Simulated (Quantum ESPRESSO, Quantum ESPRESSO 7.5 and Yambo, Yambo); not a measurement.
# AlAs (F-43m): G0W0 with Yambo, start to end

Wanted: ground state, empty states, screening and self-energy for AlAs (F-43m).

Main program and level: Quantum ESPRESSO 7.5 and Yambo 5.3.0; PBE and many-body steps on it, plane waves.

**The experiments to reproduce.**

- Gap 3.018 eV: lowest direct gap at Gamma; earlier measurement quoted from literature, technique not stated; 300 K; bulk crystal (pure AlAs, literature value used as model input) (quoted in “Simultaneous Measurement of Mid-Infrared Refractive Indices in Thin-Film Heterostructures: Methodology and Results for GaAs/AlGaAs”, 2023, arxiv:2301.08293).

### Step 1. The structure

Symmetry: F-43m, No. 216, cubic system. Conventional cell: a = 5.661 Å, b = 5.661 Å, c = 5.661 Å, α = 90.00°, β = 90.00°, γ = 90.00°. Nearest to Al lie 4 As at 2.45 Å. Nearest to As lie 4 Al at 2.45 Å. Farther neighbours are not listed.

The cell and positions come from the Crystallography Open Database and are kept as given unless a step says otherwise.

### Step 2. Ground state

This step: Quantum ESPRESSO 7.5; DFT, PBE with spin-orbit coupling, plane waves, norm-conserving pseudopotentials.

The ground-state density comes first.

pw.in

```
&control
  calculation = 'scf'
  prefix = 'x'
  outdir = 'o'
  pseudo_dir = 'pseudo'
/
&system
  ibrav = 0
  nat = 2
  ntyp = 2
  ecutwfc = 100.0
  nbnd = 36
  force_symmorphic = .true.
  noncolin = .true.
  lspinorb = .true.
/
&electrons
  conv_thr = 1e-10
  electron_maxstep = 80
  mixing_beta = 0.5
/
ATOMIC_SPECIES
  Al 26.982 Al.upf
  As 74.922 As.upf
CELL_PARAMETERS angstrom
  0.0000000000 2.8304000000 2.8304000000
  2.8304000000 0.0000000000 2.8304000000
  2.8304000000 2.8304000000 -0.0000000000
ATOMIC_POSITIONS crystal
  Al 0.0000000000 0.0000000000 0.0000000000
  As 0.2500000000 0.2500000000 0.2500000000
K_POINTS automatic
  6 6 6 0 0 0
```

Run with:

```
$ OMP_NUM_THREADS=1 mpirun -n 4 pw.x -nk 4 -in pw.in > pw.out
```

The log of the run:

```text
Program PWSCF v.7.5 starts

     This program is part of the open-source Quantum ESPRESSO suite
     for quantum simulation of materials; please cite
         "P. Giannozzi et al., J. Phys.:Condens. Matter 21 395502 (2009);
         "P. Giannozzi et al., J. Phys.:Condens. Matter 29 465901 (2017);
         "P. Giannozzi et al., J. Chem. Phys. 152 154105 (2020);
     in publications or presentations arising from this work. More details at
     Message from routine setup:
     using ibrav=0 with symmetry is DISCOURAGED, use correct ibrav instead

     G-vector sticks info

     bravais-lattice index     =            0
     lattice parameter (alat)  =       7.5642  a.u.
     unit-cell volume          =     306.0343 (a.u.)^3
     number of atoms/cell      =            2
     number of atomic types    =            2
     number of electrons       =        26.00
     number of Kohn-Sham states=           36
     kinetic-energy cutoff     =     100.0000  Ry
     charge density cutoff     =     400.0000  Ry
     scf convergence threshold =      1.0E-10
     mixing beta               =       0.5000
     number of iterations used =            8  plain     mixing
     Exchange-correlation= PBE
                           (   1   4   3   4   0   0   0)
     Non magnetic calculation with spin-orbit

     celldm(1)=   7.564177  celldm(2)=   0.000000  celldm(3)=   0.000000
     celldm(4)=   0.000000  celldm(5)=   0.000000  celldm(6)=   0.000000

     crystal axes: (cart. coord. in units of alat)
               a(1) = (   0.000000   0.707107   0.707107 )
               a(2) = (   0.707107   0.000000   0.707107 )
               a(3) = (   0.707107   0.707107  -0.000000 )

     reciprocal axes: (cart. coord. in units 2 pi/alat)
               b(1) = ( -0.707107  0.707107  0.707107 )
               b(2) = (  0.707107 -0.707107  0.707107 )
               b(3) = (  0.707107  0.707107 -0.707107 )
     Pseudo is Norm-conserving + core correction, Zval =  3.0
     Generated using ONCVPSP code by D. R. Hamann
     Using radial grid of 1876 points, 10 beta functions with:
     Pseudo is Norm-conserving + core correction, Zval = 23.0
     Generated using ONCVPSP code by D. R. Hamann
     Using radial grid of 1358 points, 10 beta functions with:
     Al                3.00    26.98200     Al( 1.00)
     As               23.00    74.92200     As( 1.00)

     24 Sym. Ops. (no inversion) found

   Cartesian axes

     site n.     atom                  positions (alat units)
         1        Al     tau(   1) = (   0.0000000   0.0000000   0.0000000  )
         2        As     tau(   2) = (   0.3535534   0.3535534   0.3535534  )

     number of k points=    16
                       cart. coord. in units 2pi/alat
        k(    1) = (   0.0000000   0.0000000   0.0000000), wk =   0.0046296
        k(    2) = (   0.1178511   0.1178511  -0.1178511), wk =   0.0370370
        k(    3) = (   0.2357023   0.2357023  -0.2357023), wk =   0.0370370
        k(    4) = (  -0.3535534  -0.3535534   0.3535534), wk =   0.0185185
        k(    5) = (   0.2357023   0.0000000  -0.0000000), wk =   0.0277778
        k(    6) = (   0.3535534   0.1178511  -0.1178511), wk =   0.1111111
        k(    7) = (  -0.2357023  -0.4714045   0.4714045), wk =   0.1111111
        k(    8) = (  -0.1178511  -0.3535534   0.3535534), wk =   0.1111111
        k(    9) = (   0.0000000  -0.2357023   0.2357023), wk =   0.0555556
        k(   10) = (   0.4714045   0.0000000  -0.0000000), wk =   0.0277778
     [... 4 further rows ...]
        k(   15) = (  -0.1178511  -0.3535534   0.5892557), wk =   0.1111111
        k(   16) = (  -0.7071068   0.2357023   0.0000000), wk =   0.0555556

     Dense  grid:    41151 G-vectors     FFT dimensions: (  50,  50,  50)

     Initial potential from superposition of free atoms

     starting charge      25.9973, renormalised to      26.0000
     Starting wfcs are   34 randomized atomic wfcs +    2 random wfcs

     per-process dynamical memory:    79.9 Mb

     Self-consistent Calculation

     iteration #  1     ecut=   100.00 Ry     beta= 0.50

     Threshold (ethr) on eigenvalues was too large:
     Diagonalizing with lowered threshold

     total energy              =    -615.12672757 Ry
     estimated scf accuracy    <       0.06456289 Ry

     iteration #  2     ecut=   100.00 Ry     beta= 0.50

     total energy              =    -615.13252960 Ry
     estimated scf accuracy    <       0.00705403 Ry

     iteration #  3     ecut=   100.00 Ry     beta= 0.50

     total energy              =    -615.13274596 Ry
     estimated scf accuracy    <       0.00092268 Ry

     iteration #  4     ecut=   100.00 Ry     beta= 0.50

     total energy              =    -615.13278540 Ry
     estimated scf accuracy    <       0.00002712 Ry

     iteration #  5     ecut=   100.00 Ry     beta= 0.50

     total energy              =    -615.13279047 Ry
     estimated scf accuracy    <       0.00000431 Ry

     iteration #  6     ecut=   100.00 Ry     beta= 0.50

     total energy              =    -615.13279147 Ry
     estimated scf accuracy    <       0.00000009 Ry

     iteration #  7     ecut=   100.00 Ry     beta= 0.50

     total energy              =    -615.13279147 Ry
     estimated scf accuracy    <       0.00000004 Ry

     iteration #  8     ecut=   100.00 Ry     beta= 0.50

     total energy              =    -615.13279149 Ry
     estimated scf accuracy    <          4.3E-09 Ry

     iteration #  9     ecut=   100.00 Ry     beta= 0.50

     End of self-consistent calculation

          k = 0.0000 0.0000 0.0000 (  5065 PWs)   bands (ev):

  -176.9150-176.9150-123.7113-123.7113-118.6899-118.6899-118.6899-118.6899
   -27.8008 -27.8008 -27.8008 -27.8008 -27.0783 -27.0783 -27.0718 -27.0718
   -27.0718 -27.0718  -4.8659  -4.8659   6.8013   6.8013   7.0998   7.0998
     7.0998   7.0998   9.0548   9.0548  11.2712  11.2712  11.3039  11.3039
    11.3039  11.3039  16.0433  16.0449

          k = 0.1179 0.1179-0.1179 (  5125 PWs)   bands (ev):

  -176.9150-176.9150-123.7113-123.7113-118.6899-118.6899-118.6899-118.6899
   -27.8008 -27.8008 -27.8006 -27.8006 -27.0781 -27.0781 -27.0718 -27.0718
   -27.0716 -27.0715  -4.5980  -4.5980   4.8999   4.8999   6.6474   6.6474
     6.8310   6.8312   9.8269   9.8269  11.7126  11.7126  11.7432  11.7471
    12.2019  12.2019  15.2536  15.2599

          k = 0.2357 0.2357-0.2357 (  5159 PWs)   bands (ev):

  -176.9150-176.9150-123.7113-123.7113-118.6899-118.6899-118.6899-118.6899
   -27.8007 -27.8007 -27.8002 -27.8002 -27.0777 -27.0777 -27.0719 -27.0719
   -27.0711 -27.0711  -3.9200  -3.9200   2.5096   2.5096   6.2489   6.2489
     6.4250   6.4252   9.3720   9.3720  11.8554  11.8554  11.8781  11.8811
    14.5064  14.5064  16.0600  16.0823

          k =-0.3536-0.3536 0.3536 (  5168 PWs)   bands (ev):

     [... further k-points ...]

     highest occupied, lowest unoccupied level (ev):     7.0998    8.4393

!    total energy              =    -615.13279149 Ry
     estimated scf accuracy    <          1.2E-11 Ry

     The total energy is the sum of the following terms:
     one-electron contribution =    -601.85119249 Ry
     hartree contribution      =     285.14335901 Ry
     xc contribution           =     -57.49424584 Ry
     ewald contribution        =    -240.93071217 Ry

     convergence has been achieved in   9 iterations

     XML data file, charge density, pseudopotentials, collected wavefunctions

=------------------------------------------------------------------------------=
   JOB DONE.
=------------------------------------------------------------------------------=
```

The job ended after 33 s (4 MPI ranks of Arm Neoverse V1, shared host; peak memory 0.59 GiB; 2.2 min of CPU time).

This step gave:

```
total energy               : -8369.3080 eV
gap                        : 1.339 eV
k of the valence top       : 0, 0, 0
k of the conduction bottom : 0, -0.5, -0.5
least direct gap           : 1.955 eV
```

The gap is indirect, with the least direct gap 0.62 eV higher.

### Step 3. Bands along the symmetry lines

Levels along a band path, at the cheap level, show where the edges lie and whether the meshes to come will hold them.

pw.in

```
&control
  calculation = 'bands'
  prefix = 'x'
  outdir = 'o'
  pseudo_dir = 'pseudo'
/
&system
  ibrav = 0
  nat = 2
  ntyp = 2
  ecutwfc = 100.0
  nbnd = 38
  force_symmorphic = .true.
  noncolin = .true.
  lspinorb = .true.
/
&electrons
  conv_thr = 1e-9
  electron_maxstep = 80
  diago_full_acc = .true.
  diago_thr_init = 5e-6
/
ATOMIC_SPECIES
  Al 26.982 Al.upf
  As 74.922 As.upf
CELL_PARAMETERS angstrom
  0.0000000000 2.8304000000 2.8304000000
  2.8304000000 0.0000000000 2.8304000000
  2.8304000000 2.8304000000 -0.0000000000
ATOMIC_POSITIONS crystal
  Al 0.0000000000 0.0000000000 0.0000000000
  As 0.2500000000 0.2500000000 0.2500000000
K_POINTS crystal
  50
  0.00000000 0.00000000 0.00000000 1
  -0.06250000 -0.06250000 0.00000000 1
  -0.12500000 -0.12500000 0.00000000 1
  -0.18750000 -0.18750000 0.00000000 1
  -0.25000000 -0.25000000 0.00000000 1
  -0.31250000 -0.31250000 0.00000000 1
  -0.37500000 -0.37500000 0.00000000 1
  -0.43750000 -0.43750000 0.00000000 1
  -0.50000000 -0.50000000 0.00000000 1
  -0.48437500 -0.48437500 0.03125000 1
  -0.46875000 -0.46875000 0.06250000 1
  -0.45312500 -0.45312500 0.09375000 1
  -0.43750000 -0.43750000 0.12500000 1
  -0.42187500 -0.42187500 0.15625000 1
  -0.40625000 -0.40625000 0.18750000 1
  -0.39062500 -0.39062500 0.21875000 1
  -0.37500000 -0.37500000 0.25000000 1
  -0.37500000 0.00000000 0.37500000 1
  -0.32812500 0.00000000 0.32812500 1
  -0.28125000 0.00000000 0.28125000 1
  -0.23437500 0.00000000 0.23437500 1
  -0.18750000 0.00000000 0.18750000 1
  -0.14062500 0.00000000 0.14062500 1
  -0.09375000 0.00000000 0.09375000 1
  -0.04687500 0.00000000 0.04687500 1
  0.00000000 0.00000000 0.00000000 1
  0.00000000 0.00000000 0.06250000 1
  0.00000000 0.00000000 0.12500000 1
  0.00000000 0.00000000 0.18750000 1
  0.00000000 0.00000000 0.25000000 1
  0.00000000 0.00000000 0.31250000 1
  0.00000000 0.00000000 0.37500000 1
  0.00000000 0.00000000 0.43750000 1
  -0.00000000 -0.00000000 0.50000000 1
  -0.06250000 -0.03125000 0.46875000 1
  -0.12500000 -0.06250000 0.43750000 1
  -0.18750000 -0.09375000 0.40625000 1
  -0.25000000 -0.12500000 0.37500000 1
  -0.31250000 -0.15625000 0.34375000 1
  -0.37500000 -0.18750000 0.31250000 1
  -0.43750000 -0.21875000 0.28125000 1
  -0.50000000 -0.25000000 0.25000000 1
  -0.50000000 -0.28125000 0.21875000 1
  -0.50000000 -0.31250000 0.18750000 1
  -0.50000000 -0.34375000 0.15625000 1
  -0.50000000 -0.37500000 0.12500000 1
  -0.50000000 -0.40625000 0.09375000 1
  -0.50000000 -0.43750000 0.06250000 1
  -0.50000000 -0.46875000 0.03125000 1
  -0.50000000 -0.50000000 0.00000000 1
```

The log of the run:

```text
[banner, memory and clock lines left out]
Program PWSCF v.7.5 starts

     Atomic positions and unit cell read from directory:
     o/x.save/

     Message from routine setup:
     using ibrav=0 with symmetry is DISCOURAGED, use correct ibrav instead

     G-vector sticks info

     bravais-lattice index     =            0
     lattice parameter (alat)  =       7.5642  a.u.
     unit-cell volume          =     306.0343 (a.u.)^3
     number of atoms/cell      =            2
     number of atomic types    =            2
     number of electrons       =        26.00
     number of Kohn-Sham states=           38
     kinetic-energy cutoff     =     100.0000  Ry
     charge density cutoff     =     400.0000  Ry
     Exchange-correlation= PBE
                           (   1   4   3   4   0   0   0)
     Non magnetic calculation with spin-orbit

     celldm(1)=   7.564177  celldm(2)=   0.000000  celldm(3)=   0.000000
     celldm(4)=   0.000000  celldm(5)=   0.000000  celldm(6)=   0.000000

     crystal axes: (cart. coord. in units of alat)
               a(1) = (   0.000000   0.707107   0.707107 )
               a(2) = (   0.707107   0.000000   0.707107 )
               a(3) = (   0.707107   0.707107  -0.000000 )

     reciprocal axes: (cart. coord. in units 2 pi/alat)
               b(1) = ( -0.707107  0.707107  0.707107 )
               b(2) = (  0.707107 -0.707107  0.707107 )
               b(3) = (  0.707107  0.707107 -0.707107 )
     Pseudo is Norm-conserving + core correction, Zval =  3.0
     Generated using ONCVPSP code by D. R. Hamann
     Using radial grid of 1876 points, 10 beta functions with:
     Pseudo is Norm-conserving + core correction, Zval = 23.0
     Generated using ONCVPSP code by D. R. Hamann
     Using radial grid of 1358 points, 10 beta functions with:
     Al                3.00    26.98200     Al( 1.00)
     As               23.00    74.92200     As( 1.00)

     24 Sym. Ops. (no inversion) found

   Cartesian axes

     site n.     atom                  positions (alat units)
         1        Al     tau(   1) = (   0.0000000   0.0000000   0.0000000  )
         2        As     tau(   2) = (   0.3535534   0.3535534   0.3535534  )

     number of k points=    50
                       cart. coord. in units 2pi/alat
        k(    1) = (   0.0000000   0.0000000   0.0000000), wk =   0.0200000
        k(    2) = (   0.0000000   0.0000000  -0.0883883), wk =   0.0200000
        k(    3) = (   0.0000000   0.0000000  -0.1767767), wk =   0.0200000
[...]
[... 38 further rows ...]
        k(   49) = (   0.0441942  -0.0000000  -0.7071068), wk =   0.0200000
        k(   50) = (   0.0000000   0.0000000  -0.7071068), wk =   0.0200000

     Dense  grid:    41151 G-vectors     FFT dimensions: (  50,  50,  50)

     The potential is recalculated from file :
     o/x.save/charge-density

     Starting wfcs are   34 randomized atomic wfcs +    4 random wfcs

     Band Structure Calculation

     End of band structure calculation

          k = 0.0000 0.0000 0.0000 (  5065 PWs)   bands (ev):

  -176.9150-176.9150-123.7114-123.7114-118.6899-118.6899-118.6899-118.6899
   -27.8008 -27.8008 -27.8008 -27.8008 -27.0783 -27.0783 -27.0718 -27.0718
   -27.0718 -27.0718  -4.8659  -4.8659   6.8012   6.8012   7.0998   7.0998
     7.0998   7.0998   9.0548   9.0548  11.2712  11.2712  11.3039  11.3039
    11.3039  11.3039  16.0444  16.0448  16.0449  16.0449

          k = 0.0000 0.0000-0.0884 (  5101 PWs)   bands (ev):

  -176.9150-176.9150-123.7114-123.7114-118.6899-118.6899-118.6899-118.6899
[...]
11.5251  11.5251  15.4198  15.4200  16.1139  16.1139

          k = 0.0000 0.0000-0.1768 (  5109 PWs)   bands (ev):

  -176.9150-176.9150-123.7114-123.7114-118.6899-118.6899-118.6899-118.6899
[...]
12.1159  12.1159  14.3986  14.3986  16.3209  16.3210

          k =-0.0000 0.0000-0.2652 (  5141 PWs)   bands (ev):

[...]
k = 0.0000 0.0000-0.3536 (  5105 PWs)   bands (ev):

[...]
k = 0.0000-0.0000-0.4419 (  5157 PWs)   bands (ev):

[...]
k =-0.0000 0.0000-0.5303 (  5173 PWs)   bands (ev):

[...]
k = 0.0000-0.0000-0.6187 (  5169 PWs)   bands (ev):

[...]
k = 0.5303-0.0000-0.5303 (  5174 PWs)   bands (ev):

[...]
k = 0.0000 0.0000 0.0000 (  5065 PWs)   bands (ev):

[...]
k = 0.1326 0.0000-0.7071 (  5176 PWs)   bands (ev):

[...]
k = 0.0884-0.0000-0.7071 (  5176 PWs)   bands (ev):

[...]
k = 0.0442-0.0000-0.7071 (  5158 PWs)   bands (ev):

  -176.9150-176.9150-123.7114-123.7114-118.6899-118.6899-118.6899-118.6899
[...]
17.3023  17.3228  18.4245  18.4421  19.5535  19.5597

          k = 0.0000 0.0000-0.7071 (  5138 PWs)   bands (ev):

  -176.9150-176.9150-123.7114-123.7114-118.6899-118.6899-118.6899-118.6899
[...]
-27.0711 -27.0711  -2.8990  -2.8990   1.5732   1.5732   4.7648   4.7648
     4.8899   4.8899   8.4393   8.4393   9.3017   9.3017  17.2522  17.2523
    17.3880  17.3880  18.7784  18.7784  19.6527  19.6600

     XML data file, pseudopotentials, collected wavefunctions
```

Elapsed: 32 s, on 4 MPI ranks; peak memory 0.41 GiB.

Numbers from this step:

| Property | Result |
| --- | --- |
| gap | 1.339 eV |
| k of the valence top | 0, 0, 0 |
| k of the conduction bottom | -0.5, -0.5, 0 |
| least direct gap | 1.955 eV |

The gap is 1.339 eV, as in the run before at this level.

Electronic bands along the path, in eV, zero at the top of the highest filled band:

| point | band 23 | band 24 | band 25 | band 26 | band 27 | band 28 | band 29 | band 30 |
| --- | --- | --- | --- | --- | --- | --- | --- | --- |
| Γ | 0.00 | 0.00 | 0.00 | 0.00 | 1.96 | 1.96 | 4.17 | 4.17 |
| halfway | -1.51 | -1.51 | -1.37 | -1.37 | 2.49 | 2.49 | 3.68 | 3.68 |
| X | -2.33 | -2.33 | -2.21 | -2.21 | 1.34 | 1.34 | 2.20 | 2.20 |
| halfway | -2.85 | -2.79 | -2.17 | -2.17 | 1.69 | 1.70 | 2.91 | 2.95 |
| U | -3.56 | -3.47 | -1.90 | -1.90 | 2.14 | 2.15 | 4.85 | 4.91 |
| jump to K | -3.56 | -3.47 | -1.90 | -1.90 | 2.14 | 2.15 | 4.85 | 4.91 |
| halfway | -2.14 | -2.06 | -0.56 | -0.55 | 3.59 | 3.63 | 4.85 | 4.89 |
| Γ | 0.00 | 0.00 | 0.00 | 0.00 | 1.96 | 1.96 | 4.17 | 4.17 |
| halfway | -0.67 | -0.67 | -0.49 | -0.49 | 2.52 | 2.52 | 4.80 | 4.80 |
| L | -1.01 | -1.01 | -0.84 | -0.84 | 2.05 | 2.05 | 4.58 | 4.58 |
| halfway | -2.83 | -2.75 | -1.66 | -1.62 | 3.54 | 3.60 | 4.15 | 4.16 |
| W | -3.35 | -3.22 | -2.92 | -2.91 | 4.23 | 4.23 | 5.49 | 5.60 |
| halfway | -2.85 | -2.76 | -2.63 | -2.62 | 2.40 | 2.40 | 3.28 | 3.33 |
| X | -2.33 | -2.33 | -2.21 | -2.21 | 1.34 | 1.34 | 2.20 | 2.20 |

(Part 1 of 3 ends here.)

[Paths, hosts, dates, memory and timing lines, banners, echoed tables and standing remarks are left out of the program output.]

[Logs are printed without paths, hosts, clocks, repeated set-up lines and the standing remarks that a program may print on its own settings, such as how far it seeks lower states.]

[Runs of the session that timed out or met a known fault of the program may be left out.]

[Hosts, paths, dates, database ids (printed as entryN), source tags and the programs' standing remarks are cut or masked in the printed files.]
